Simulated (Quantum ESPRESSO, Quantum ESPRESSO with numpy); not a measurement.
## CsPbCl3: Seebeck coefficient, 900 K against p-type doping, fitted and tested on a withheld row

System: CsPbCl3, 1 Cs, 1 Pb and 3 Cl in the cell, space group Pm-3m. Cell as run: a = 5.605, b = 5.605, c = 5.605 Å, angles 90.0, 90.0, 90.0°, 5 atoms. From the study “Band extrema and thermoelectric coefficients of CsPbCl3”.

Method: DFT PBEsol, scalar-relativistic, plane waves, PseudoDojo norm-conserving pseudopotentials (Quantum ESPRESSO 7.5). Settings shared by all rows: cutoff 62 Ry. Semilocal functionals usually give gaps that are too small, and light masses that are too light along with them. Spin–orbit coupling is left out, which can shift and split bands of the heavier elements.

Mean of the diagonal.

The table, with one value held back:

```csv
p-type doping (cm⁻³),"Seebeck coefficient, 900 K (μV/K)"
1.000e17,625.7
1.000e18,428.2
3.000e18,?
1.000e19,238.1
3.000e19,159.6
1.000e20,97.1
3.000e20,71.5
```

Q: Fit the rows given and predict the Seebeck coefficient, 900 K at p-type doping = 3.000e18 cm⁻³.

**Law.** For a non-degenerate semiconductor the Seebeck coefficient moves by (k/e) ln 10 = 198 μV/K for each decade of carriers, a straight line in log10 n. Only rows with |S| over 200 μV/K (a picked bound, near the onset of degeneracy) and past any maximum of |S| are used. In symbols, S = c0 + c1 log10 n, with Seebeck coefficient, 900 K in μV/K.

**Fit.** Least squares on 3 rows: the means are 18 for log10 n and 430.667 for the value; the sums about the means are Sxx = 2 and Sxy = -387.6. So c1 = Sxy/Sxx = -193.8 and c0 = 430.667 − c1 × 18 = 3919.07.

```csv
p-type doping (cm⁻³),log10 n,computed,fit,computed − fit
1.000e17,17,625.7,624.47,1.23
1.000e18,18,428.2,430.67,-2.47
1.000e19,19,238.1,236.87,1.23
```

The slope is -194 μV/K a decade, 98 % of the non-degenerate 198.

**Prediction.** At p-type doping = 3.000e18 cm⁻³, log10 n = 18.477, so the law predicts 338.23 μV/K. The computed value is 335.5 μV/K, 2.73 below the prediction (0.8 % of it). The row lies between fitted rows, so this is an interpolation.

Measured cost of this study's runs, whether or not they are used above (Quantum ESPRESSO's pw.x, PBEsol, CsPbCl3, 5 atoms, cutoff 62 Ry), all on 4 MPI ranks of Arm Neoverse V2, shared host:

| run | k-mesh | dense mesh | wall time |
| --- | --- | --- | --- |
| SCF | 4×4×4 | – | 13 s |
| SCF | 6×6×6 | – | 29 s |
| states at fixed density | 10×10×10 | 10×10×10 | 70 s |
| bands at fixed density | – | – | 2 min |

Each time is that of one step. Some steps read the files of earlier runs, which need not all be listed here.

[Launcher and loader lines and one remark on files are left out of these logs.]

[Logs are printed without paths, hosts, clocks, repeated set-up lines and the standing remarks that a program may print on its own settings, such as how far it seeks lower states.]

[Hosts, paths, dates, database ids (printed as entryN), source tags and the programs' standing remarks are cut or masked in the printed files.]
